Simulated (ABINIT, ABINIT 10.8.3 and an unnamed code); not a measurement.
**Do two plane-wave codes agree on Cu2WS4 (P-42m)?**

Wanted: a cross-check of GW on Cu2WS4 (P-42m) between programs and kinds of potentials.

Method: LDA and many-body steps on it, plane waves, in ABINIT 10.8.3 and the unnamed code.

In doubt: a PseudoDojo file used here is known to give poor structures and forces, which bears on pressures, cells, forces and phonons.

## Step 1: Starting point

The structure is tetragonal, space group P-42m (No. 111). Conventional cell: a = 5.414 Å, b = 5.414 Å, c = 5.484 Å, α = 90.00°, β = 90.00°, γ = 90.00°. Nearest to Cu lie 4 S at 2.31 Å. W has 4 S at 2.23 Å nearest. Nearest to S lie 1 W at 2.23 Å and 2 Cu at 2.31 Å. Farther neighbours and most contacts between anions are not listed.

As a file:

```cif
data_structure
_symmetry_space_group_name_H-M 'P-42m'
_symmetry_Int_Tables_number 111
_cell_length_a 5.4140
_cell_length_b 5.4140
_cell_length_c 5.4839
_cell_angle_alpha 90.000
_cell_angle_beta 90.000
_cell_angle_gamma 90.000
_cell_volume 160.74
loop_
_atom_site_label
_atom_site_type_symbol
_atom_site_symmetry_multiplicity
_atom_site_Wyckoff_symbol
_atom_site_fract_x
_atom_site_fract_y
_atom_site_fract_z
_atom_site_occupancy
Cu1 Cu 2 e 0.00000 0.50000 0.00000 1
W1 W 1 a 0.00000 0.00000 0.00000 1
S1 S 4 n 0.23815 0.76185 0.23519 1
```

The cell and positions are those that the Materials Project relaxed with its own functionals (PBE, PBE+U or r2SCAN), kept fixed. Spin-orbit coupling is left out unless a step names it.

## Step 2: Empty states on the mesh, 2×2×2 mesh, 403 bands

This step: ABINIT 10.8.3; DFT, LDA, plane waves, norm-conserving pseudopotentials.

The sums over transitions need many empty states on a uniform mesh; this step solves for them.

Input file run.abi:

```
acell 3*1.0 Angstrom
rprim 
  5.414008660000 0.000000000000 0.000000000000
  0.000000000000 5.414008660000 0.000000000000
  0.000000000000 0.000000000000 5.483928590000
ntypat 3
znucl 29 74 16
natom 7
typat 1 1 2 3 3 3 3
xred 
  0.000000000000 0.500000000000 0.000000000000
  0.500000000000 0.000000000000 0.000000000000
  0.000000000000 0.000000000000 0.000000000000
  0.238152940000 0.761847060000 0.235190380000
  0.761847060000 0.761847060000 0.764809620000
  0.238152940000 0.238152940000 0.764809620000
  0.761847060000 0.238152940000 0.235190380000
pp_dirpath "pseudos"
pseudos "Cu.upf, W.upf, S.upf"
ecut 38
ngkpt 2 2 2
nshiftk 1
shiftk 0 0 0
kptopt 1
chksymbreak 0
iscf -2
irdden 1
istwfk *1
nband 403
nbdbuf 36
tolwfr 1e-09
nstep 60
prtvol 0
indata_prefix "in"
outdata_prefix "out"
tmpdata_prefix "tmp"
```

Started as:

```sh
$ OMP_NUM_THREADS=1 mpirun -n 4 abinit run.abi > log
```

Numbers of over 12 decimals in the logs are rounded to 6 here.

The log of the run:

```text
.Version 10.8.3 of ABINIT. v10.8.2 released Aug 2026.

 Symmetries : space group P-4 2 m (#111); Bravais tP (primitive tetrag.)
[... echo of the input left out ...]
== DATASET  1 ==================================================================
-   mpi_nproc: 4, omp_nthreads: 1 (-1 if OMP is not activated)

--- !DatasetInfo
iteration_state: {dtset: 1, }
dimensions: {natom: 7, nkpt: 6, mband: 403, nsppol: 1, nspinor: 1, nspden: 1, mpw: 12168, }
cutoff_energies: {ecut:  38.0, pawecutdg:  -1.0, }
[...]
3.40816    3.41433    3.41433    3.41731    3.44413    3.44428    3.44440    3.45246
   3.45531    3.45533    3.45592    3.46407    3.48025    3.48034    3.49878    3.50003
   3.52530    3.52769    3.54475
 prteigrs : prtvol=0 or 1, do not print more k-points.

== END DATASET(S) ==============================================================
================================================================================

 -outvars: echo values of variables after computation  --------
            nband         403
             nkpt           6
          spgroup         111
 [... the other variables as echoed above ...]

 Calculation completed.
```

Wall time 13 min (4 MPI ranks of Intel Xeon 6975P-C (Granite Rapids), shared host); peak memory 0.88 GiB.

Numbers from this step:

```
gap                                                           : 1.373 eV
k of the valence top                                          : 0.5, 0.5, 0.5
k of the conduction bottom                                    : 0.5, 0, 0
least direct gap                                              : 1.735 eV
k points computed                                             : 6
lowest point of the top converged band, above the valence top : 85.3806 eV
```

On this mesh the gap is 1.373 eV.

The density comes from a self-consistent run that is not shown.

## Step 3: Screening, 2×2×2 mesh, 172 bands, screening to 141.5 eV

The RPA dielectric matrix is built and inverted for each q.

This step: RPA screening on LDA, plane waves, norm-conserving pseudopotentials.

Changes to run.abi since step 2:

```diff
@@ -25,10 +25,11 @@
 chksymbreak 0
-iscf -2
-irdden 1
 istwfk *1
-nband 403
-nbdbuf 36
-tolwfr 1e-09
-nstep 60
-prtvol 0
+occopt 1
+irdwfk 1
+optdriver 3
+nband 172
+ecuteps 5.2
+inclvkb 2
+awtr 1
+symchi 1
 indata_prefix "in"
```

The log of the run:

```text
.Version 10.8.3 of ABINIT. v10.8.2 released Aug 2026.

 Symmetries : space group P-4 2 m (#111); Bravais tP (primitive tetrag.)
[... echo of the input left out ...]
== DATASET  1 ==================================================================
-   mpi_nproc: 4, omp_nthreads: 1 (-1 if OMP is not activated)

--- !DatasetInfo
iteration_state: {dtset: 1, }
dimensions: {natom: 7, nkpt: 6, mband: 172, nsppol: 1, nspinor: 1, nspden: 1, mpw: 12168, }
cutoff_energies: {ecut:  38.0, pawecutdg:  -1.0, }
electrons: {nelect:   7.60000000E+01, charge:   0.00000000E+00, occopt:   1.00000000E+00, tsmear:   1.00000000E-02, }

 SCREENING: Calculation of the susceptibility and dielectric matrices

 Based on a program developped by R.W. Godby, V. Olevano, G. Onida, and L. Reining.
 Incorporated in ABINIT by V. Olevano, G.-M. Rignanese, and M. Torrent.
.Using double precision arithmetic ; gwpc =  8

[... cell and pseudopotentials left out ...]
--------------------------------------------------------------------------------

 ==== K-mesh for the wavefunctions ====
 Number of points in the irreducible wedge :     6
[... list of points left out ...]
 Together with  8 symmetry operations and time-reversal symmetry
 yields     8 points in the full Brillouin Zone.

 ==== Q-mesh for the screening function ====
 Number of points in the irreducible wedge :     6
[... list of points left out ...]
 Together with  8 symmetry operations and time-reversal symmetry
 yields     8 points in the full Brillouin Zone.

 setmesh: FFT mesh size selected  =    40x   40x   40
          total number of points  =        64000

 vcoul_init : cutoff-mode = AUXILIARY_FUNCTION
 q-points for optical limit:   1
     1)      0.000010    0.000020    0.000030

- screening: taking advantage of time-reversal symmetry
- Maximum band index for partially occupied states nbvw = 38
- Remaining bands to be divided among processors   nbcw = 134
- Number of bands treated by each node ~33

 Number of electrons calculated from density =   76.0000; Expected =   76.0000
 average of density, n =  0.070063
 r_s =    1.5048
 omega_plasma =   25.5328 [eV]

 calculating chi0 at frequencies [eV] :
  1    0.000000E+00    0.000000E+00
  2    0.000000E+00    2.553285E+01

--------------------------------------------------------------------------------
  q-point number  1        q = ( 0.000000, 0.000000, 0.000000) [r.l.u.]
--------------------------------------------------------------------------------
[... chi0 elements left out ...]
 For q-point:  0.000010 0.000020 0.000030
  dielectric constant =   4.9426
  dielectric constant without local fields =   7.3640

  Average fulfillment of the sum rule on Im[epsilon] for q-point    1 :     45.90  [%]
[... wings left out ...]
  q-point number  2        q = ( 0.500000, 0.000000, 0.000000) [r.l.u.]
--------------------------------------------------------------------------------
[... chi0 elements left out ...]
  Average fulfillment of the sum rule on Im[epsilon] for q-point    2 :     50.32  [%]

 [... 4 further q-points ...]
```

It took 2.9 min on 4 MPI ranks; peak memory 3 GiB; 11 min of CPU time.

This step gave:

| Quantity | Value |
| --- | --- |
| ε∞ with local fields, on this mesh, along the program's q direction | 4.943 |
| the same without local fields | 7.364 |
| plasma frequency | 25.53 eV |
| plane waves in the screening matrix | 619 |

Local fields lower ε∞ by 33 %. On a Γ-centred mesh this coarse the value itself is usually too large, while a short band sum pulls it down.

## Step 4: ABINIT, norm-conserving, Godby-Needs plasmon pole

The self-energy is evaluated for the states that the input lists, and the levels follow from it, in one-shot runs by the linearised quasiparticle equation.

This step: G0W0 on LDA, plane waves, norm-conserving pseudopotentials.

Changes to run.abi since step 3:

```diff
@@ -28,8 +28,19 @@
 irdwfk 1
-optdriver 3
+optdriver 4
 nband 172
+gwcalctyp 0
+ecutsigx 38
+symsigma 1
+nkptgw 3
+kptgw 
+  0.5000000000 0.5000000000 0.5000000000
+  0.5000000000 0.0000000000 0.0000000000
+  0.0000000000 0.0000000000 0.0000000000
+bdgw 
+  36 40
+  37 40
+  36 40
 ecuteps 5.2
-inclvkb 2
-awtr 1
-symchi 1
+irdscr 1
+ppmodel 1
 indata_prefix "in"
```

The log of the run:

```text
.Version 10.8.3 of ABINIT. v10.8.2 released Aug 2026.

 Symmetries : space group P-4 2 m (#111); Bravais tP (primitive tetrag.)
[... echo of the input left out ...]
== DATASET  1 ==================================================================
-   mpi_nproc: 4, omp_nthreads: 1 (-1 if OMP is not activated)

--- !DatasetInfo
iteration_state: {dtset: 1, }
dimensions: {natom: 7, nkpt: 6, mband: 172, nsppol: 1, nspinor: 1, nspden: 1, mpw: 12168, }
cutoff_energies: {ecut:  38.0, pawecutdg:  -1.0, }
electrons: {nelect:   7.60000000E+01, charge:   0.00000000E+00, occopt:   1.00000000E+00, tsmear:   1.00000000E-02, }

 SIGMA: Calculation of the GW corrections

 Based on a program developped by R.W. Godby, V. Olevano, G. Onida, and L. Reining.
 Incorporated in ABINIT by V. Olevano, G.-M. Rignanese, and M. Torrent.
.Using double precision arithmetic ; gwpc =  8

[... cell and pseudopotentials left out ...]
--------------------------------------------------------------------------------

 ==== K-mesh for the wavefunctions ====
 Number of points in the irreducible wedge :     6
[... list of points left out ...]
 Together with  8 symmetry operations and time-reversal symmetry
 yields     8 points in the full Brillouin Zone.

 ==== Q-mesh for screening function ====
 Number of points in the irreducible wedge :     6
[... list of points left out ...]
 Together with  8 symmetry operations and time-reversal symmetry
 yields     8 points in the full Brillouin Zone.

 vcoul_init : cutoff-mode = AUXILIARY_FUNCTION
 q-points for optical limit:   1
     1)      0.000010    0.000020    0.000030
 setmesh: FFT mesh size selected  =    60x   60x   60
          total number of points  =       216000

 Number of electrons calculated from density =   76.0000; Expected =   76.0000
 average of density, n =  0.070063
 r_s =    1.5048
 omega_plasma =   25.5328 [eV]

 === KS Band Gaps ===
  >>>> For spin  1
   Minimum direct gap =   1.7352 [eV], located at k-point      :   0.5000  0.0000  0.0000
   Fundamental gap    =   1.3733 [eV], Top of valence bands at :   0.5000  0.5000  0.5000
                                       Bottom of conduction at :   0.5000  0.0000  0.0000
 SIGMA fundamental parameters:
 PLASMON POLE MODEL  1
 number of plane-waves for SigmaX                12149
 number of plane-waves for SigmaC and W            619
 number of plane-waves for wavefunctions         12149
 number of bands                                   172
 number of independent spin polarizations            1
 number of spinorial components                      1
 number of k-points in IBZ                           6
 number of q-points in IBZ                           6
 number of symmetry operations                       8
 number of k-points in BZ                            8
 number of q-points in BZ                            8
 number of frequencies for dSigma/dE                 9
 frequency step for dSigma/dE [eV]                0.25
 number of omega for Sigma on real axis              0
 max omega for Sigma on real axis  [eV]           0.00
 zcut for avoiding poles [eV]                     0.10

 EPSILON^-1 parameters (SCR file):
 dimension of the eps^-1 matrix on file            619
 dimension of the eps^-1 matrix used               619
 number of plane-waves for wavefunctions         12149
 number of bands                                   172
 number of q-points in IBZ                           6
 number of frequencies                               2
 number of real frequencies                          1
 number of imag frequencies                          1

 matrix elements of self-energy operator (all in [eV])

 Perturbative Calculation

--- !SelfEnergy_ee
iteration_state: {dtset: 1, }
kpoint     : [   0.500,    0.500,    0.500, ]
spin       : 1
KS_gap     :    2.184
QP_gap     :    3.523
Delta_QP_KS:    1.340
data: !SigmaeeData |
     Band     E0 <VxcDFT>   SigX SigC(E0)      Z dSigC/dE  Sig(E)    E-E0       E
       36   3.515 -19.428 -23.314   3.564   0.756  -0.323 -19.671  -0.243   3.271
       37   3.515 -19.428 -23.314   3.564   0.756  -0.323 -19.671  -0.243   3.271
       38   3.524 -21.296 -25.545   4.024   0.753  -0.328 -21.465  -0.169   3.354
       39   5.707 -17.164 -13.204  -2.456   0.778  -0.285 -15.994   1.170   6.878
       40   5.717 -15.565 -11.200  -2.840   0.781  -0.281 -14.374   1.190   6.908

--- !SelfEnergy_ee
iteration_state: {dtset: 1, }
kpoint     : [   0.500,    0.000,    0.000, ]
spin       : 1
KS_gap     :    1.735
QP_gap     :    3.164
Delta_QP_KS:    1.429
data: !SigmaeeData |
     Band     E0 <VxcDFT>   SigX SigC(E0)      Z dSigC/dE  Sig(E)    E-E0       E
       37   3.056 -20.041 -24.382   4.052   0.752  -0.329 -20.258  -0.217   2.839
[...]
--- !SelfEnergy_ee
iteration_state: {dtset: 1, }
kpoint     : [   0.000,    0.000,    0.000, ]
spin       : 1
KS_gap     :    1.966
QP_gap     :    3.422
Delta_QP_KS:    1.455
data: !SigmaeeData |
     Band     E0 <VxcDFT>   SigX SigC(E0)      Z dSigC/dE  Sig(E)    E-E0       E
[...]
38   3.097 -21.749 -26.254   4.364   0.748  -0.337 -21.854  -0.106   2.991
       39   5.063 -17.274 -12.934  -2.614   0.782  -0.279 -15.925   1.349   6.413
       40   5.239 -19.478 -15.276  -2.366   0.777  -0.286 -18.050   1.427   6.666

== END DATASET(S) ==============================================================
================================================================================

 -outvars: echo values of variables after computation  --------
           etotal      0.0000000000E+00
            nband         172
             nkpt           6
          spgroup         111
 [... the other variables as echoed above ...]

 Calculation completed.
```

Wall time 55 s (4 MPI ranks); peak memory 2.2 GiB; 3.6 min of CPU time.

This step gave:

```yaml
g0w0_gap_on_the_points_computed: 2.716 eV
starting_gap_on_the_mesh: 1.373 eV
k_of_the_valence_top: 0.5, 0.5, 0.5
k_of_the_conduction_bottom: 0.5, 0, 0
z_at_the_valence_top: 0.753
z_at_the_conduction_bottom: 0.785
least_direct_g0w0_gap_on_the_computed_points: 3.164 eV
```

The gap on the mesh goes from 1.37 eV to 2.72 eV, a correction of +1.34 eV.

## Step 5: Screening, 2×2×2 mesh, 172 bands, screening to 141.5 eV

This step: RPA screening on LDA, plane waves, norm-conserving pseudopotentials.

Changes to run.abi since step 4:

```diff
@@ -28,19 +28,14 @@
 irdwfk 1
-optdriver 4
+optdriver 3
 nband 172
-gwcalctyp 0
-ecutsigx 38
-symsigma 1
-nkptgw 3
-kptgw 
-  0.5000000000 0.5000000000 0.5000000000
-  0.5000000000 0.0000000000 0.0000000000
-  0.0000000000 0.0000000000 0.0000000000
-bdgw 
-  36 40
-  37 40
-  36 40
 ecuteps 5.2
-irdscr 1
-ppmodel 1
+inclvkb 2
+awtr 1
+symchi 1
+gwcalctyp 2
+nfreqre 16
+freqremax 40 eV
+nfreqim 8
+spmeth 1
+nomegasf 120
 indata_prefix "in"
```

The log of the run:

```text
.Version 10.8.3 of ABINIT. v10.8.2 released Aug 2026.

 Symmetries : space group P-4 2 m (#111); Bravais tP (primitive tetrag.)
[... echo of the input left out ...]
== DATASET  1 ==================================================================
-   mpi_nproc: 4, omp_nthreads: 1 (-1 if OMP is not activated)

--- !DatasetInfo
iteration_state: {dtset: 1, }
dimensions: {natom: 7, nkpt: 6, mband: 172, nsppol: 1, nspinor: 1, nspden: 1, mpw: 12168, }
cutoff_energies: {ecut:  38.0, pawecutdg:  -1.0, }
electrons: {nelect:   7.60000000E+01, charge:   0.00000000E+00, occopt:   1.00000000E+00, tsmear:   1.00000000E-02, }

 SCREENING: Calculation of the susceptibility and dielectric matrices

 Based on a program developped by R.W. Godby, V. Olevano, G. Onida, and L. Reining.
 Incorporated in ABINIT by V. Olevano, G.-M. Rignanese, and M. Torrent.
.Using double precision arithmetic ; gwpc =  8

[... cell and pseudopotentials left out ...]
--------------------------------------------------------------------------------

 ==== K-mesh for the wavefunctions ====
 Number of points in the irreducible wedge :     6
[... list of points left out ...]
 Together with  8 symmetry operations and time-reversal symmetry
 yields     8 points in the full Brillouin Zone.

 ==== Q-mesh for the screening function ====
 Number of points in the irreducible wedge :     6
[... list of points left out ...]
 Together with  8 symmetry operations and time-reversal symmetry
 yields     8 points in the full Brillouin Zone.

 setmesh: FFT mesh size selected  =    40x   40x   40
          total number of points  =        64000

 vcoul_init : cutoff-mode = AUXILIARY_FUNCTION
 q-points for optical limit:   1
     1)      0.000010    0.000020    0.000030

- screening: taking advantage of time-reversal symmetry
- Maximum band index for partially occupied states nbvw = 38
- Remaining bands to be divided among processors   nbcw = 134
- Number of bands treated by each node ~33

 Number of electrons calculated from density =   76.0000; Expected =   76.0000
 average of density, n =  0.070063
 r_s =    1.5048
 omega_plasma =   25.5328 [eV]

 calculating chi0 at frequencies [eV] :
  1    0.000000E+00    0.000000E+00
  2    2.666667E+00    0.000000E+00
  3    5.333333E+00    0.000000E+00
[...]
23    0.000000E+00    6.502772E+01
 24    0.000000E+00    9.155974E+01

--------------------------------------------------------------------------------
  q-point number  1        q = ( 0.000000, 0.000000, 0.000000) [r.l.u.]
--------------------------------------------------------------------------------
[... chi0 elements left out ...]
  [... further frequencies ...]

 No. of calculated frequencies >  15, stop printing
 For q-point:  0.000010 0.000020 0.000030
  dielectric constant =   5.0770
  dielectric constant without local fields =   7.6802

  Average fulfillment of the sum rule on Im[epsilon] for q-point    1 :     45.90  [%]
[... wings left out ...]
  q-point number  2        q = ( 0.500000, 0.000000, 0.000000) [r.l.u.]
--------------------------------------------------------------------------------
[... chi0 elements left out ...]
  [... further frequencies ...]

 No. of calculated frequencies >  15, stop printing
  Average fulfillment of the sum rule on Im[epsilon] for q-point    2 :     50.32  [%]

 [... 4 further q-points ...]
```

Wall time 4.1 min (4 MPI ranks); peak memory 5.7 GiB.

This step gave:

| Quantity | Value |
| --- | --- |
| ε∞ with local fields, on this mesh, along the program's q direction | 5.077 |
| the same without local fields | 7.680 |
| plasma frequency | 25.53 eV |
| plane waves in the screening matrix | 619 |

(Part 1 of 3 ends here.)

[Paths, hosts, dates, memory and timing lines, banners, echoed tables and standing remarks are left out of the program output.]

[Logs are printed without paths, hosts, clocks, repeated set-up lines and the standing remarks that a program may print on its own settings, such as how far it seeks lower states.]

[Runs of the session that timed out or met a known fault of the program may be left out.]

[Hosts, paths, dates, database ids (printed as entryN), source tags and the programs' standing remarks are cut or masked in the printed files.]

[G0W0 gaps are taken among the corrected bands and points alone; a level outside them can change the order at an edge.]

[Where the unnamed code stands beside ABINIT at settings called matched, ABINIT's density can come from a denser mesh and the files from another edition; pairs whose starting gaps differed by over 0.03 eV were left out, so agreement reads better than it is.]
